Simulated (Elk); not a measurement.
# Optical spectrum of CdTe, level by level

Aim: to see which settings the spectrum of CdTe depends on, and what each costs. The cell comes from an older database entry, whose edges can differ from later determinations, mostly by under a per cent.

Calculated with Elk 11.2.3 (patched build); DFT, PBE, all-electron APW+lo, Dirac cores, scalar-relativistic bands, independent-particle optical response without local fields.

The database entry behind the starting cell differs from later determinations by our own check (an axis about 1.1 % short against later determinations), so it need not match the best structure at ambient conditions.

### Step 1. The structure

It takes space group F-43m (No. 216, cubic). The conventional cell has a = 6.410 Å, b = 6.410 Å, c = 6.410 Å, α = 90.00°, β = 90.00°, γ = 90.00°. Nearest to Te lie 4 Cd at 2.78 Å. Nearest to Cd lie 4 Te at 2.78 Å. Farther neighbours and most contacts between anions are not listed.

### Step 2. Ground state

The self-consistent density comes first; it also tells whether there is a gap, which decides the occupations and the need for a Drude term.

This step: DFT, PBE, all-electron APW+lo, Dirac cores, scalar-relativistic bands, ground state (Elk 11.2.3 (patched build)).

Contents of elk.in:

```
tasks
  0
  120

xctype
  20

nempty
  12

lorbcnd
  .true.

rgkmax
  7.0

swidth
  0.0018375

maxscl
  100

epsengy
  1e-05

sppath
  './'

avec
  0.000000000000 6.056572229426 6.056572229426
  6.056572229426 0.000000000000 6.056572229426
  6.056572229426 6.056572229426 0.000000000000

atoms
  2
  'Te.in'
  1
  0.750000000000 0.750000000000 0.750000000000   0.000 0.000 0.000
  'Cd.in'
  1
  0.000000000000 0.000000000000 0.000000000000   0.000 0.000 0.000

ngridk
  9 9 9
```

Launch:

```
$ OMP_NUM_THREADS=4 elk
```

Numbers of over 12 decimals in the logs are rounded to 6 here.

The program printed:

```text
┌─────────────────────────┐
│ Elk code version 11.2.3 │
└─────────────────────────┘

All units are atomic (Hartree, Bohr, etc.)

┌─────────────────────────────────────────────────┐
│ Ground-state run starting from atomic densities │
└─────────────────────────────────────────────────┘

Lattice vectors :
   0.000000000       6.056572229       6.056572229
   6.056572229       0.000000000       6.056572229
   6.056572229       6.056572229       0.000000000

Reciprocal lattice vectors :
 -0.5187080306      0.5187080306      0.5187080306
[...]
species : 1 (Te)
   atom 1                    :    50.05172705     (  0.4090681966E-03)
  species : 2 (Cd)
   atom 1                    :    46.68007932     (  0.2474706140E-03)
 total in muffin-tins        :    96.73180637
 total calculated charge     :    99.99921856
 total charge                :    100.0000000
 error                       :   0.7814362613E-03

┌──────────────────────────────┐
│ Self-consistent loop stopped │
└──────────────────────────────┘

Warning : core states of species 1 leak from the muffin-tin :   0.4090681966E-03

Warning : core states of species 2 leak from the muffin-tin :   0.2474706140E-03

Wrote STATE.OUT
[key lines of the parts left out:]
total energy                :     -12392.945075559
```

Run time: 18 s. Hardware: 4 threads of Arm Neoverse V1, shared host; peak memory 0.07 GiB; 63 s of CPU time.

This step gave:

- total energy: -12393 Ha
- Fermi energy: 3.833 eV
- DOS at the Fermi level: 4.98e-5 states/eV/cell
- gap on the k-mesh: 0.8494 eV
- direct gap on the mesh: 0.8494 eV

There is a gap, 0.85 eV on this mesh (points off the mesh can give less), so no carriers' term is needed.

### Step 3. Independent particles

The spectrum is a sum over vertical transitions between filled and empty bands at the fixed density, so many empty bands are needed.

This step: DFT, PBE, all-electron APW+lo, Dirac cores, scalar-relativistic bands, independent-particle optical response without local fields (Elk 11.2.3 (patched build)).

Changes to elk.in since step 2:

```diff
@@ -1,4 +1,6 @@
 tasks
-  0
-  120
+  121
+
+optcomp
+  1 1
 
@@ -17,9 +19,7 @@
 swidth
-  0.0018375
+  0.0055124
 
-maxscl
-  100
-
-epsengy
-  1e-05
+wplot
+  400 100 0
+  0.0 0.51449
```

Launch:

```
$ OMP_NUM_THREADS=4 elk
```

The program printed:

```text
┌─────────────────────────────────┐
│ Elk code version 11.2.3 started │
└─────────────────────────────────┘

Info(readinput): the functional depends on the density's gradient
 muffin-tin radial points multiplied by    2.00000
 (not where nrmtscf is given)

┌────────────────────┐
│ Current task : 121 │
└────────────────────┘
Info(checkmt): changed muffin-tin radius of species 1 (Te) from   2.6000 to   2.5976
Info(checkmt): changed muffin-tin radius of species 2 (Cd) from   2.6000 to   2.5976

Info(findsymcrys): atomic basis shift (lattice) :
  0.2500000000      0.2500000000      0.2500000000
See GEOMETRY.OUT for new atomic positions

Info(dielectric):
 dielectric tensor written to EPSILON_ij.OUT
 optical conductivity written to SIGMA_ij.OUT
 for components
  i = 1, j = 1

┌──────────────────┐
│ Elk code stopped │
└──────────────────┘
```

Elapsed: 1.4 s, on 4 threads; peak memory 0.03 GiB.

Read-outs, printed or worked out from the files:

* electronic dielectric constant ε∞, mean over x, y and z (by symmetry where fewer were run): 9.742

The Im ε, E ∥ x has structure finer than the step of the table below, so its rows give means over 0.5 eV, whole bins alone (the curve runs from 0 to 14.0 eV). Peaks (eV: height): 0.84: 3.29, 1.75: 4.09, 3.43: 8.82, 4.38: 15.6, 5.11: 11.3.

Sum at mesh points, not converged in k; values under the direct gap are tails of Lorentzian lines. The Im ε, E ∥ x by photon energy; means over each step:

photon energy (eV), Im ε, E ∥ x and a bar:
```
      0.5        0.8 
      1.0        2.0 ###
      1.5        1.9 ###
      2.0        2.9 #####
      2.5        6.4 #############
      3.0        6.9 ###############
      3.5        7.8 #################
      4.0        8.5 ##################
      4.5       13.5 ##############################
      5.0       10.3 #######################
      5.5        8.8 ###################
      6.0        7.1 ###############
      6.5        5.8 ############
      7.0        4.0 ########
      7.5        3.2 ######
      8.0        2.2 ####
      8.5        1.7 ##
      9.0        1.6 ##
      9.5        1.3 ##
     10.0        1.1 #
     10.5        0.9 #
     11.0        1.0 #
     11.5        1.0 #
     12.0        0.6 
     12.5        0.7 
     13.0        0.8 
     13.5        0.7
```

### Step 4. RPA with local fields with scissors of 1.5 eV

Local fields let the induced charge screen the field inside the cell, which as a rule lowers ε, most along directions where the density is uneven.

This step: DFT, PBE, all-electron APW+lo, Dirac cores, scalar-relativistic bands, RPA, optical limit (Elk 11.2.3 (patched build)).

Changes to elk.in since step 3:

```diff
@@ -1,3 +1,9 @@
 tasks
-  121
+  320
+
+fxctype
+  1
+
+gmaxrf
+  2.0
 
@@ -25,2 +31,5 @@
 
+scissor
+  0.055124
+
 sppath
```

Launch:

```
$ OMP_NUM_THREADS=4 elk
```

The program printed:

```text
┌─────────────────────────────────┐
│ Elk code version 11.2.3 started │
└─────────────────────────────────┘

Info(readinput): the functional depends on the density's gradient
 muffin-tin radial points multiplied by    2.00000
 (not where nrmtscf is given)

┌────────────────────┐
│ Current task : 320 │
└────────────────────┘
Info(checkmt): changed muffin-tin radius of species 1 (Te) from   2.6000 to   2.5976
Info(checkmt): changed muffin-tin radius of species 2 (Cd) from   2.6000 to   2.5976

Info(findsymcrys): atomic basis shift (lattice) :
  0.2500000000      0.2500000000      0.2500000000
See GEOMETRY.OUT for new atomic positions

Info(tddftlr):
 Dielectric tensor written to EPSILON_TDDFT_ij.OUT
 Inverse written to EPSINV_TDDFT_ij.OUT
 Macroscopic part written to EPSM_TDDFT_ij.OUT
 for components
  i = 1, j = 1

 Faraday angle parameters Δδ and Δβ written to FARADAY.OUT
 MOKE Kerr angle written to KERR_TDDFT.OUT
 Magnetic linear dichroism (MLD) spectrum written to MLD.OUT

 Note that the q-vector is zero and therefore the head of the
 tensor is a 3 × 3 matrix and the wings are 3 × ngrf matrices

┌──────────────────┐
│ Elk code stopped │
└──────────────────┘
```

The job ended after 4.4 min (4 threads; peak memory 0.09 GiB).

Read-outs, printed or worked out from the files:

- electronic dielectric constant ε∞, mean over x, y and z (by symmetry where fewer were run): 6.323
- main peak of Im epsilon, first axis: 5.894 eV

The runs together. Im ε against photon energy; read off at these points:

```
photon energy (eV)  base run  RPA with local fields with scissors of 1.5 eV
             0.000         0                                              -
             0.250     0.178                                         0.0183
             0.500     0.556                                         0.0379
             0.750      2.32                                         0.0604
             1.000      1.84                                         0.0885
             1.250     0.904                                          0.127
             1.500      1.44                                          0.188
             1.750      4.09                                          0.307
             2.000      2.20                                          0.650
             2.250      4.30                                           2.39
             2.500      6.55                                           1.90
             2.625      6.98                                           1.13
             2.750      5.88                                          0.927
             3.000      6.88                                           1.42
             3.250      8.03                                           3.98
             3.430      8.82                                           2.36
             3.500      8.22                                            2.1
             3.750      7.03                                           3.94
             4.000      7.10                                           6.10
             4.250      13.6                                           5.44
             4.375      15.6                                           5.48
             4.500      14.3                                           6.16
             4.750      9.74                                           7.19
             5.000      10.3                                           7.44
             5.110      11.3                                           6.05
             5.250      10.7                                           6.17
             5.500      9.20                                           5.60
             5.750      6.84                                           10.1
             5.880      7.25                                           12.4
             6.000      7.33                                           11.9
             6.250      6.66                                           8.03
             6.500      5.52                                           8.01
             6.750      5.27                                           9.03
             7.000      3.72                                           8.17
             7.250      3.37                                           5.37
             7.500      3.49                                           5.58
             7.750      2.39                                           5.64
             8.000      2.29                                           4.88
             8.250      2.00                                           4.99
             8.500      1.70                                           3.77
             8.750      1.44                                           3.09
             9.000      1.65                                           3.64
             9.250      1.55                                           2.65
             9.500      1.25                                           2.49
             9.750      1.19                                           2.14
            10.000      1.26                                           1.82
            10.250     0.885                                           1.45
            10.500     0.964                                           1.58
            10.750     0.966                                           1.50
            11.000     0.977                                           1.32
            11.250      1.01                                           1.25
            11.500      1.00                                           1.40
            11.750     0.748                                          0.948
            12.000     0.635                                          0.935
            12.250     0.591                                          0.879
            12.500     0.733                                           1.01
            12.750     0.776                                          0.968
            13.000     0.788                                           1.14
            13.250     0.766                                          0.960
            13.500     0.705                                          0.790
            13.750     0.655                                          0.620
```

ε∞ goes from 9.74 to 6.32, at 14 times the base run's time with the bands' step included (this step alone took 4.4 min, against 1.4 s). Kernel and scissors change together here, so their effects are mixed.

### Step 5. RPA with local fields with scissors of 2 eV

Changes to elk.in since step 4:

```diff
@@ -32,3 +32,3 @@
 scissor
-  0.055124
+  0.073499
```

Launch:

```
$ OMP_NUM_THREADS=4 elk
```

The program printed:

```text
┌─────────────────────────────────┐
│ Elk code version 11.2.3 started │
└─────────────────────────────────┘

Info(readinput): the functional depends on the density's gradient
 muffin-tin radial points multiplied by    2.00000
 (not where nrmtscf is given)

┌────────────────────┐
│ Current task : 320 │
└────────────────────┘
Info(checkmt): changed muffin-tin radius of species 1 (Te) from   2.6000 to   2.5976
Info(checkmt): changed muffin-tin radius of species 2 (Cd) from   2.6000 to   2.5976

Info(findsymcrys): atomic basis shift (lattice) :
  0.2500000000      0.2500000000      0.2500000000
See GEOMETRY.OUT for new atomic positions

Info(tddftlr):
 Dielectric tensor written to EPSILON_TDDFT_ij.OUT
 Inverse written to EPSINV_TDDFT_ij.OUT
 Macroscopic part written to EPSM_TDDFT_ij.OUT
 for components
  i = 1, j = 1

 Faraday angle parameters Δδ and Δβ written to FARADAY.OUT
 MOKE Kerr angle written to KERR_TDDFT.OUT
 Magnetic linear dichroism (MLD) spectrum written to MLD.OUT

 Note that the q-vector is zero and therefore the head of the
 tensor is a 3 × 3 matrix and the wings are 3 × ngrf matrices

┌──────────────────┐
│ Elk code stopped │
└──────────────────┘
```

It took 4.3 min on 4 threads; peak memory 0.1 GiB; 16 min of CPU time.

This step gave:

* electronic dielectric constant ε∞, mean over x, y and z (by symmetry where fewer were run): 5.874
* main peak of Im epsilon, first axis: 6.396 eV

(Part 1 of 2 ends here.)

[Machine, clock and banner lines and Python warnings are left out of the logs.]

[Logs are printed without paths, hosts, clocks, repeated set-up lines and the standing remarks that a program may print on its own settings, such as how far it seeks lower states.]

[Hosts, paths, dates, database ids (printed as entryN), source tags and the programs' standing remarks are cut or masked in the printed files.]
